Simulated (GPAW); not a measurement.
Some values are withheld and marked by numbers in brackets.

## How the form of the self-energy moves the gap of HfSeS (P3m1)

Symmetry: P3m1, No. 156, trigonal system. The conventional cell has a = 3.702 Å, b = 3.702 Å, c = 6.283 Å, α = 90.00°, β = 90.00°, γ = 120.00°. Hf has 3 S at 2.54 Å and 3 Se at 2.67 Å nearest. Se has 3 Hf at 2.67 Å nearest. Nearest to S lie 3 Hf at 2.54 Å. Farther neighbours and most contacts between anions are not listed.

```
Hf Se S
1.0
     3.70204    0.00000    0.00000
    -1.85102    3.20606    0.00000
     0.00000    0.00000    6.28316
Hf Se S
1 1 1
Direct
  0.66667 0.33333 0.98812
  0.00000 0.00000 0.24248
  0.33333 0.66667 0.76939
```

* method: DFT, LDA, plane waves, PAW (and 3 further levels or steps)
* program: GPAW 26.7.0
* settings of one run: cutoff 450 eV, GPAW PAW setups 1.2.1 data release, 3×3×2 k-mesh, nbands 352
* cost: 6 runs, 3.9 min in all on 4 MPI ranks of Intel Xeon 6975P-C (Granite Rapids), shared host (the runs of this entry)
* notes: The cell and positions are those that the Materials Project relaxed with its own functionals (PBE, PBE+U or r2SCAN), kept fixed. Limits: no spin-orbit coupling. Bands and cutoff are finite, so the gap is not at the basis limit. The miss can reach some tenths of an eV and take either sign; the mesh is an error of its own. The 3×3×2 mesh is coarse for this cell, which bears on the long-range parts of exchange and screening.
* G0W0, Godby-Needs plasmon pole: 1.862 eV
* one-shot HSE06: 2.032 eV
* G0W0, extrapolated in the cutoff: 2.041 eV
* one-shot Hartree-Fock: [1]
* G0W0, full frequency, Hilbert transform: 1.869 eV
* known limits: not at the basis limit; no spin-orbit coupling; coarse k mesh

Q: Give the missing entries.

[1] one-shot Hartree-Fock (HfSeS): 8.020 eV. Bare exchange alone opens the gap to 8.02 eV; against G0W0, correlation takes back 6.16 eV.

[Paths, hosts, dates, memory and timing lines, banners, echoed tables and standing remarks are left out of the program output.]

[Logs are printed without paths, hosts, clocks, repeated set-up lines and the standing remarks that a program may print on its own settings, such as how far it seeks lower states.]

[Runs of the session that timed out or met a known fault of the program may be left out.]

[Hosts, paths, dates, database ids (printed as entryN), source tags and the programs' standing remarks are cut or masked in the printed files.]
